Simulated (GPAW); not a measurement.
```xyz
3
Lattice="3.579 0.000 0.000 -1.789 3.099 0.000 0.000 0.000 17.288" Properties=species:S:1:pos:R:3 subject="Monolayer T-PtS2, strain +1 %: surface electronic structure" method="DFT, PBEsol, PAW datasets of GPAW, plane waves, scalar-relativistic" program="GPAW 26.7.0" settings_of_one_run="cutoff 420 eV, 12×12×1 k-mesh, Fermi-Dirac occupations, smearing width 0.02 eV, gpaw pw, DOS method Gaussian, spectral half width 0.08 eV, supercell matrix ([1, 0, 0], [0, 1, 0], [0, 0, 1]), weights of the smooth orbitals' Fourier coefficients, renormalised" cost="2 runs, 2.6 min in all on 2 MPI ranks of Intel Xeon at 2.80GHz (Skylake/Cascade Lake), shared host (the runs of this entry)" notes="Spin–orbit coupling is left out, which matters for the heavy atoms here. The affinity uses the Kohn–Sham gap, which is too small, so the true affinity is lower and the true ionisation potential usually higher." ionisation_potential="6.33 eV" electron_affinity_kohn_sham="4.65 eV"
S     0.000    2.066    9.836
Pt    0.000    0.000    8.644
S     1.789    1.033    7.451
```

[Logs are printed without paths, hosts, clocks, repeated set-up lines and the standing remarks that a program may print on its own settings, such as how far it seeks lower states.]

[Hosts, paths, dates, database ids (printed as entryN), source tags and the programs' standing remarks are cut or masked in the printed files.]

[Maps of the electrostatic potential energy from the unnamed code leave out the sawtooth potential of an applied field or a dipole correction, so their vacuum need not be flat; work functions include it.]
